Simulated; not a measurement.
# BaZnPF: what the settings do to the optical spectrum

Aim: to see which settings the spectrum of BaZnPF depends on, and what each costs.

Calculated with an electronic-structure code; DFT, PBEsol, plane-wave PAW, default files, scalar-relativistic, independent-particle optical response without local fields.

## (1) Starting point

Symmetry: P4/nmm, No. 129, tetragonal system. The conventional cell has a = 4.156 Å, b = 4.156 Å, c = 9.457 Å, α = 90.00°, β = 90.00°, γ = 90.00°. Nearest to Ba lie 4 F at 2.62 Å and 4 P at 3.41 Å. Zn has 4 P at 2.51 Å nearest. P has 4 Zn at 2.51 Å and 4 Ba at 3.41 Å nearest. Nearest to F lie 4 Ba at 2.62 Å. Farther neighbours and most contacts between anions are not listed.

## (2) Spectrum

The spectrum is a sum over vertical transitions between filled and empty bands at the fixed density, so many empty bands are needed.

Input file input.yaml:

```yaml
crystal:
  lattice:
    - [4.15634, 0.0, 0.0]
    - [0.0, 4.15634, 0.0]
    - [0.0, 0.0, 9.45743]
  atoms:
    - { symbol: Ba, position: [0.0, 0.5, 0.66823] }
    - { symbol: Ba, position: [0.5, 0.0, 0.33177] }
    - { symbol: Zn, position: [0.0, 0.0, 0.0] }
    - { symbol: Zn, position: [0.5, 0.5, 0.0] }
    - { symbol: P, position: [0.5, 0.0, 0.8509] }
    - { symbol: P, position: [0.0, 0.5, 0.1491] }
    - { symbol: F, position: [0.0, 0.0, 0.5] }
    - { symbol: F, position: [0.5, 0.5, 0.5] }
kpoints:
  mp_grid: { grid: [6, 6, 3] }
scf:
  occupations: { method: fixed }
hamiltonian:
  xc: pbesol
  pseudopotentials: { kind: paw }
output:
  optics:
    e_range: [0, 14]
    de: 0.05
    sigma: 0.1
    nscf_kmesh: { grid: [6, 6, 4] }
    bands: { spectra_wanted_up_to: 14 }
```

On the command line:

```console
dft run input.yaml --threads 4 --pin off --max-ram 8192MiB --backend cpu --events-out ev --progress --plain --runs-dir out
```

Numbers of over 12 decimals in the logs are rounded to 6 here.

The log of the run:

```text
[...]
Crystal: 8 atoms, lattice volume = 163.379 Å³
Basis set: ecut = 420 eV, 3159 PW (Γ)
Bands: 42, of which v1, the nominal top of the filled ones, is band 34 counted from 1 (33 counted from 0)
[...]
Space group: P4/nmm (ITA 129), of the structure as read, at distance tolerance 5.5e-5 Å
k-points: 20 of 108
[...]
preconditioner: auto → Resta (q_TF=auto, 2.357 Å⁻¹)  ε∞=5.6  [insulator: Δε(μ)=0.275 eV  Ē_g=10.501 eV  n_scr=38 (ndim 8)  ℏωp=22.5 eV  f_vac=0.011  ε∞_Penn≈5.6]
[...]
SCF 1 converged in 12 iterations: F = -21377.701125 eV  dr2 = 4.40e-12
[...]
SCF converged after 12 iterations
Free energy (F): -21377.701125 eV
[...]
Fermi energy:    8.358332 eV
[...]
(head of the table of spectra)
# eps_inf(xx yy zz) = 9.173884 9.173884 7.101781
# eps_inf_bands = all
# eps_inf_summed_bands(xx yy zz) = 9.073911 9.073911 7.000143
# eps_inf_completed(xx yy zz) = 9.173884 9.173884 7.101781
# k_sum = mesh_cells
# eps2_relative_error = 0.0023
# eps_inf_relative_error = 0.0037
# f_sum_n_eff(xx yy zz) = 37.006782 37.006782 36.894272 of n_electrons = 68.000000
# f_sum_n_eff_momentum_only(xx yy zz) = 34.332757 34.332757 34.224808
# n_bands = 88
# n_bands_set_by = photon_energy
# valid_up_to_ev = 17.782120
# evaluated_top_ev = 46.950000
# all_electron_strengths = true
# band_completion = completed
# lanczos_steps = 10
# wanted_up_to_ev = 14.000000
# change_inside_cells = 0.0005 (estimated)
```

Run time: 61 s. Hardware: 4 threads of Intel Xeon at 2.70GHz, shared host; peak memory 2.1 GiB; 3.9 min of CPU time.

Read-outs, printed or worked out from the files:

```
electronic dielectric constant ε∞, mean over x, y and z (by symmetry where fewer were run)                                                          : 8.483
absorption onset, first axis (α over 10⁴ cm⁻¹, or the direct gap if that lies higher)                                                               : 1.742 eV
main peak of Im epsilon, first axis                                                                                                                 : 3.211 eV
photocurrent from vertical transitions in a film 500 nm thick on a perfect mirror (two passes), AM1.5G, no front reflection, all carriers collected : 27.17 mA/cm²
least direct gap on the mesh                                                                                                                        : 0.3613 eV
bands summed                                                                                                                                        : 88
spectra valid up to                                                                                                                                 : 17.78 eV
program's estimate of the k-sum error in Im epsilon                                                                                                 : 0.23 %
electrons in the f-sum                                                                                                                              : 37.01
```

Table of Im ε by photon energy; read off at these points:

| photon energy (eV) | E ∥ x or y | E ∥ z |
| --- | --- | --- |
| 0.00 | 0 | 0 |
| 0.50 | 0.0194 | 0.00214 |
| 1.00 | 0.0203 | 0.00377 |
| 1.50 | 0.180 | 0.00911 |
| 2.00 | 1.44 | 0.0497 |
| 2.50 | 4.48 | 0.200 |
| 3.00 | 17.2 | 3.39 |
| 3.20 | 22.6 | 3.17 |
| 3.50 | 11.5 | 4.68 |
| 3.90 | 8.52 | 19.7 |
| 4.00 | 8.65 | 17.7 |
| 4.50 | 12.6 | 14.2 |
| 4.80 | 12.7 | 10.3 |
| 5.00 | 10.6 | 8.83 |
| 5.50 | 5.53 | 7.21 |
| 6.00 | 3.48 | 5.00 |
| 6.50 | 2.19 | 2.49 |
| 7.00 | 2.48 | 1.92 |
| 7.50 | 1.90 | 2.27 |
| 8.00 | 1.82 | 2.30 |
| 8.50 | 1.55 | 1.54 |
| 9.00 | 1.58 | 2.21 |
| 9.50 | 2.06 | 2.03 |
| 10.00 | 2.54 | 2.66 |
| 10.50 | 1.66 | 2.67 |
| 11.00 | 1.29 | 1.95 |
| 11.50 | 1.12 | 1.24 |
| 12.00 | 1.08 | 0.996 |
| 12.50 | 1.14 | 1.17 |
| 13.00 | 1.01 | 1.10 |
| 13.50 | 0.987 | 1.09 |
| 14.00 | 0.838 | 0.911 |

The most distinct maxima of the Im ε (E ∥ x or y) lie at 3.20 and 4.80 eV, the highest at 3.2 eV. 

## (3) Scissors of 0.4 eV

A scissors shift moves all empty bands up rigidly, as a cheap stand-in for the quasiparticle correction.

input.yaml: that of step 2 with these lines changed.

```diff
@@ -26,2 +26,3 @@
     sigma: 0.1
+    scissors: 0.4
     nscf_kmesh: { grid: [6, 6, 4] }
```

The log of the run:

```text
[...]
Crystal: 8 atoms, lattice volume = 163.379 Å³
Basis set: ecut = 420 eV, 3159 PW (Γ)
Bands: 42, of which v1, the nominal top of the filled ones, is band 34 counted from 1 (33 counted from 0)
[...]
k-points: 20 of 108
[...]
SCF 1 converged in 12 iterations: F = -21377.701125 eV  dr2 = 4.40e-12
[...]
SCF converged after 12 iterations
Free energy (F): -21377.701125 eV
[...]
Fermi energy:    8.358332 eV
[...]
(head of the table of spectra)
# eps_inf(xx yy zz) = 8.419551 8.419551 6.649500
# eps_inf_bands = all
# eps_inf_summed_bands(xx yy zz) = 8.320619 8.320619 6.548928
# eps_inf_completed(xx yy zz) = 8.419551 8.419551 6.649500
# k_sum = mesh_cells
# eps2_relative_error = 0.0023
# eps_inf_relative_error = 0.0038
# f_sum_n_eff(xx yy zz) = 37.006782 37.006782 36.894272 of n_electrons = 68.000000
# f_sum_n_eff_momentum_only(xx yy zz) = 34.332757 34.332757 34.224808
# n_bands = 88
# n_bands_set_by = photon_energy
# valid_up_to_ev = 18.182120
# evaluated_top_ev = 47.350000
# all_electron_strengths = true
# band_completion = completed
# lanczos_steps = 10
# wanted_up_to_ev = 14.000000
# change_inside_cells = 0.0005 (estimated)
```

Run time: 73 s. Hardware: 4 threads; peak memory 2.1 GiB.

Numbers from this step:

```
electronic dielectric constant ε∞, mean over x, y and z (by symmetry where fewer were run)                                                          : 7.830
absorption onset, first axis (α over 10⁴ cm⁻¹, or the direct gap if that lies higher)                                                               : 2.114 eV
main peak of Im epsilon, first axis                                                                                                                 : 3.611 eV
photocurrent from vertical transitions in a film 500 nm thick on a perfect mirror (two passes), AM1.5G, no front reflection, all carriers collected : 17.73 mA/cm²
least direct gap on the mesh                                                                                                                        : 0.7613 eV
spectra valid up to                                                                                                                                 : 18.18 eV
```

The runs together, line E ∥ x or y. Table of Im ε, E ∥ x or y by photon energy; read off at these points:

| photon energy (eV) | base run | scissors of 0.4 eV |
| --- | --- | --- |
| 0.00 | 0 | 0 |
| 0.50 | 0.0194 | 0 |
| 1.00 | 0.0203 | 0.0145 |
| 1.50 | 0.180 | 0.0428 |
| 2.00 | 1.44 | 0.199 |
| 2.50 | 4.48 | 1.81 |
| 3.00 | 17.2 | 5.92 |
| 3.20 | 22.6 | 13.3 |
| 3.50 | 11.5 | 19.6 |
| 3.60 | 9.68 | 22.6 |
| 4.00 | 8.65 | 9.69 |
| 4.50 | 12.6 | 10.1 |
| 4.80 | 12.7 | 12.2 |
| 5.00 | 10.6 | 12.3 |
| 5.50 | 5.53 | 9.07 |
| 6.00 | 3.48 | 5.15 |
| 6.50 | 2.19 | 3.02 |
| 7.00 | 2.48 | 2.11 |
| 7.50 | 1.90 | 2.04 |
| 8.00 | 1.82 | 2.00 |
| 8.50 | 1.55 | 1.66 |
| 9.00 | 1.58 | 1.66 |
| 9.50 | 2.06 | 1.64 |
| 10.00 | 2.54 | 2.20 |
| 10.50 | 1.66 | 2.48 |
| 11.00 | 1.29 | 1.50 |
| 11.50 | 1.12 | 1.23 |
| 12.00 | 1.08 | 1.10 |
| 12.50 | 1.14 | 1.06 |
| 13.00 | 1.01 | 1.12 |
| 13.50 | 0.987 | 1.03 |
| 14.00 | 0.838 | 0.994 |

ε∞ goes from 8.48 to 7.83, the least direct gap goes from 0.361 to 0.761 eV, the onset goes from 1.74 to 2.11 eV and the main peak goes from 3.21 to 3.61 eV, at about the same cost.

## (4) Scissors of 0.8 eV

input.yaml: that of step 3 with these lines changed.

```diff
@@ -26,3 +26,3 @@
     sigma: 0.1
-    scissors: 0.4
+    scissors: 0.8
     nscf_kmesh: { grid: [6, 6, 4] }
```

The log of the run:

```text
[...]
Crystal: 8 atoms, lattice volume = 163.379 Å³
Basis set: ecut = 420 eV, 3159 PW (Γ)
Bands: 42, of which v1, the nominal top of the filled ones, is band 34 counted from 1 (33 counted from 0)
[...]
k-points: 20 of 108
[...]
SCF 1 converged in 12 iterations: F = -21377.701125 eV  dr2 = 4.40e-12
[...]
SCF converged after 12 iterations
Free energy (F): -21377.701125 eV
[...]
Fermi energy:    8.358332 eV
[...]
(head of the table of spectra)
# eps_inf(xx yy zz) = 7.809352 7.809352 6.266515
# eps_inf_bands = all
# eps_inf_summed_bands(xx yy zz) = 7.692650 7.692650 6.152473
# eps_inf_completed(xx yy zz) = 7.809352 7.809352 6.266515
# k_sum = mesh_cells
# eps2_relative_error = 0.0024
# eps_inf_relative_error = 0.0037
# f_sum_n_eff(xx yy zz) = 35.744166 35.744166 35.895470 of n_electrons = 68.000000
# f_sum_n_eff_momentum_only(xx yy zz) = 33.308742 33.308742 33.418633
# n_bands = 83
# n_bands_set_by = photon_energy
# valid_up_to_ev = 15.971812
# evaluated_top_ev = 46.100000
# all_electron_strengths = true
# band_completion = completed
# lanczos_steps = 11
# wanted_up_to_ev = 14.000000
# change_inside_cells = 0.0009 (estimated)
```

Wall time 59 s (4 threads); peak memory 2.1 GiB; 3.7 min of CPU time.

Read-outs, printed or worked out from the files:

* electronic dielectric constant ε∞, mean over x, y and z (by symmetry where fewer were run): 7.295
* absorption onset, first axis (α over 10⁴ cm⁻¹, or the direct gap if that lies higher): 2.488 eV
* main peak of Im epsilon, first axis: 4.011 eV
* photocurrent from vertical transitions in a film 500 nm thick on a perfect mirror (two passes), AM1.5G, no front reflection, all carriers collected: 10.67 mA/cm²
* least direct gap on the mesh: 1.161 eV
* bands summed: 83
* spectra valid up to: 15.97 eV
* program's estimate of the k-sum error in Im epsilon: 0.24 %
* electrons in the f-sum: 35.74

The runs together, line E ∥ x or y. The Im ε, E ∥ x or y by photon energy; read off at these points:

| photon energy (eV) | base run | scissors of 0.8 eV |
| --- | --- | --- |
| 0.250 | 4.8e-4 | 0 |
| 0.500 | 0.0194 | 0 |
| 0.750 | 0.00775 | 0 |
| 1.000 | 0.0203 | 7.2e-5 |
| 1.250 | 0.0922 | 0.0175 |
| 1.500 | 0.180 | 0.00936 |
| 1.750 | 0.419 | 0.0126 |
| 2.000 | 1.44 | 0.0728 |
| 2.250 | 2.73 | 0.169 |
| 2.500 | 4.48 | 0.282 |
| 2.750 | 11.2 | 1.28 |
| 3.000 | 17.2 | 2.37 |
| 3.200 | 22.6 | 3.81 |
| 3.250 | 22.1 | 4.11 |
| 3.500 | 11.5 | 9.02 |
| 3.750 | 8.48 | 16.4 |
| 4.000 | 8.65 | 22.6 |
| 4.250 | 12.0 | 12.8 |
| 4.500 | 12.6 | 8.61 |
| 4.750 | 12.6 | 8.49 |
| 4.800 | 12.7 | 8.65 |
| 5.000 | 10.6 | 11.7 |
| 5.250 | 7.65 | 12.4 |
| 5.500 | 5.53 | 12.4 |
| 5.750 | 4.51 | 11.3 |
| 6.000 | 3.48 | 7.99 |
| 6.250 | 2.63 | 5.85 |
| 6.500 | 2.19 | 4.75 |
| 6.750 | 2.00 | 3.68 |
| 7.000 | 2.48 | 2.73 |
| 7.250 | 1.59 | 2.25 |
| 7.500 | 1.90 | 2.00 |
| 7.750 | 2.12 | 2.46 |
| 8.000 | 1.82 | 1.65 |
| 8.250 | 1.40 | 1.81 |
| 8.500 | 1.55 | 2.08 |
| 8.750 | 1.60 | 1.91 |
| 9.000 | 1.58 | 1.47 |
| 9.250 | 1.77 | 1.48 |
| 9.500 | 2.06 | 1.64 |
| 9.750 | 2.36 | 1.56 |
| 10.000 | 2.54 | 1.74 |
| 10.250 | 2.09 | 1.96 |
| 10.500 | 1.66 | 2.29 |
| 10.750 | 1.41 | 2.52 |
| 11.000 | 1.29 | 2.23 |
| 11.250 | 1.13 | 1.73 |
| 11.500 | 1.12 | 1.41 |
| 11.750 | 1.10 | 1.32 |
| 12.000 | 1.08 | 1.14 |
| 12.250 | 1.10 | 1.14 |
| 12.500 | 1.14 | 1.10 |
| 12.750 | 1.05 | 1.10 |
| 13.000 | 1.01 | 1.08 |
| 13.250 | 1.09 | 1.13 |
| 13.500 | 0.987 | 1.07 |
| 13.750 | 0.946 | 1.01 |
| 14.000 | 0.838 | 1.08 |

ε∞ goes from 8.48 to 7.30, the least direct gap goes from 0.361 to 1.16 eV, the onset goes from 1.74 to 2.49 eV and the main peak goes from 3.21 to 4.01 eV, at about the same cost.

## (5) Scissors of 1.2 eV

input.yaml: that of step 4 with these lines changed.

```diff
@@ -26,3 +26,3 @@
     sigma: 0.1
-    scissors: 0.8
+    scissors: 1.2
     nscf_kmesh: { grid: [6, 6, 4] }
```

The log of the run:

```text
[...]
Crystal: 8 atoms, lattice volume = 163.379 Å³
Basis set: ecut = 420 eV, 3159 PW (Γ)
Bands: 42, of which v1, the nominal top of the filled ones, is band 34 counted from 1 (33 counted from 0)
[...]
k-points: 20 of 108
[...]
SCF 1 converged in 12 iterations: F = -21377.701125 eV  dr2 = 4.40e-12
[...]
SCF converged after 12 iterations
Free energy (F): -21377.701125 eV
[...]
Fermi energy:    8.358332 eV
[...]
(head of the table of spectra)
# eps_inf(xx yy zz) = 7.302876 7.302876 5.937681
# eps_inf_bands = all
# eps_inf_summed_bands(xx yy zz) = 7.181116 7.181116 5.818557
# eps_inf_completed(xx yy zz) = 7.302876 7.302876 5.937681
# k_sum = mesh_cells
# eps2_relative_error = 0.0024
# eps_inf_relative_error = 0.0038
# f_sum_n_eff(xx yy zz) = 35.346193 35.346193 35.487591 of n_electrons = 68.000000
# f_sum_n_eff_momentum_only(xx yy zz) = 32.953707 32.953707 33.091975
# n_bands = 81
# n_bands_set_by = photon_energy
# valid_up_to_ev = 16.126020
# evaluated_top_ev = 45.500000
# all_electron_strengths = true
# band_completion = completed
# lanczos_steps = 11
# wanted_up_to_ev = 14.000000
# change_inside_cells = 0.0010 (estimated)
```

Elapsed: 57 s, on 4 threads; peak memory 2 GiB.

This step gave:

```
electronic dielectric constant ε∞, mean over x, y and z (by symmetry where fewer were run)                                                          : 6.848
absorption onset, first axis (α over 10⁴ cm⁻¹, or the direct gap if that lies higher)                                                               : 2.856 eV
main peak of Im epsilon, first axis                                                                                                                 : 4.411 eV
photocurrent from vertical transitions in a film 500 nm thick on a perfect mirror (two passes), AM1.5G, no front reflection, all carriers collected : 5.785 mA/cm²
least direct gap on the mesh                                                                                                                        : 1.561 eV
bands summed                                                                                                                                        : 81
spectra valid up to                                                                                                                                 : 16.13 eV
electrons in the f-sum                                                                                                                              : 35.35
```

The runs together, line E ∥ x or y. The Im ε, E ∥ x or y by photon energy; read off at these points:

| photon energy (eV) | base run | scissors of 1.2 eV |
| --- | --- | --- |
| 0.00 | 0 | 0 |
| 0.50 | 0.0194 | 0 |
| 1.00 | 0.0203 | 0 |
| 1.50 | 0.180 | 0.00207 |
| 2.00 | 1.44 | 0.00671 |
| 2.50 | 4.48 | 0.114 |
| 3.00 | 17.2 | 0.631 |
| 3.20 | 22.6 | 1.44 |
| 3.50 | 11.5 | 3.12 |
| 4.00 | 8.65 | 13.3 |
| 4.40 | 12.2 | 22.6 |
| 4.50 | 12.6 | 19.8 |
| 4.80 | 12.7 | 9.69 |
| 5.00 | 10.6 | 8.51 |
| 5.50 | 5.53 | 12.0 |
| 6.00 | 3.48 | 12.7 |
| 6.50 | 2.19 | 7.27 |
| 7.00 | 2.48 | 4.27 |
| 7.50 | 1.90 | 2.53 |
| 8.00 | 1.82 | 2.05 |
| 8.50 | 1.55 | 1.59 |
| 9.00 | 1.58 | 2.12 |
| 9.50 | 2.06 | 1.36 |
| 10.00 | 2.54 | 1.58 |
| 10.50 | 1.66 | 1.79 |
| 11.00 | 1.29 | 2.43 |
| 11.50 | 1.12 | 1.97 |
| 12.00 | 1.08 | 1.41 |
| 12.50 | 1.14 | 1.14 |
| 13.00 | 1.01 | 1.11 |
| 13.50 | 0.987 | 1.11 |
| 14.00 | 0.838 | 1.03 |

ε∞ goes from 8.48 to 6.85, the least direct gap goes from 0.361 to 1.56 eV, the onset goes from 1.74 to 2.86 eV and the main peak goes from 3.21 to 4.41 eV, at about the same cost.

## (6) Scissors of 1.6 eV

The gap is opened by hand; the transitions move up and the static response falls.

input.yaml: that of step 5 with these lines changed.

```diff
@@ -26,3 +26,3 @@
     sigma: 0.1
-    scissors: 1.2
+    scissors: 1.6
     nscf_kmesh: { grid: [6, 6, 4] }
```

The log of the run:

```text
[...]
Crystal: 8 atoms, lattice volume = 163.379 Å³
Basis set: ecut = 420 eV, 3159 PW (Γ)
Bands: 42, of which v1, the nominal top of the filled ones, is band 34 counted from 1 (33 counted from 0)
[...]
k-points: 20 of 108
[...]
SCF 1 converged in 12 iterations: F = -21377.701125 eV  dr2 = 4.40e-12
[...]
SCF converged after 12 iterations
Free energy (F): -21377.701125 eV
[...]
Fermi energy:    8.358332 eV
[...]
(head of the table of spectra)
# eps_inf(xx yy zz) = 6.873984 6.873984 5.651174
# eps_inf_bands = all
# eps_inf_summed_bands(xx yy zz) = 6.753603 6.753603 5.533381
# eps_inf_completed(xx yy zz) = 6.873984 6.873984 5.651174
# k_sum = mesh_cells
# eps2_relative_error = 0.0024
# eps_inf_relative_error = 0.0038
# f_sum_n_eff(xx yy zz) = 35.346193 35.346193 35.487591 of n_electrons = 68.000000
# f_sum_n_eff_momentum_only(xx yy zz) = 32.953707 32.953707 33.091975
# n_bands = 81
# n_bands_set_by = photon_energy
# valid_up_to_ev = 16.526020
# evaluated_top_ev = 45.900000
# all_electron_strengths = true
# band_completion = completed
# lanczos_steps = 11
# wanted_up_to_ev = 14.000000
# change_inside_cells = 0.0010 (estimated)
```

Elapsed: 54 s, on 4 threads; peak memory 2 GiB.

This step gave:

* electronic dielectric constant ε∞, mean over x, y and z (by symmetry where fewer were run): 6.466
* absorption onset, first axis (α over 10⁴ cm⁻¹, or the direct gap if that lies higher): 3.200 eV
* main peak of Im epsilon, first axis: 4.811 eV
* photocurrent from vertical transitions in a film 500 nm thick on a perfect mirror (two passes), AM1.5G, no front reflection, all carriers collected: 2.773 mA/cm²
* least direct gap on the mesh: 1.961 eV
* spectra valid up to: 16.53 eV

[end of part 1 of 2]

[Logs are printed without paths, hosts, clocks, repeated set-up lines and the standing remarks that a program may print on its own settings, such as how far it seeks lower states.]

[Hosts, paths, dates, database ids (printed as entryN), source tags and the programs' standing remarks are cut or masked in the printed files.]
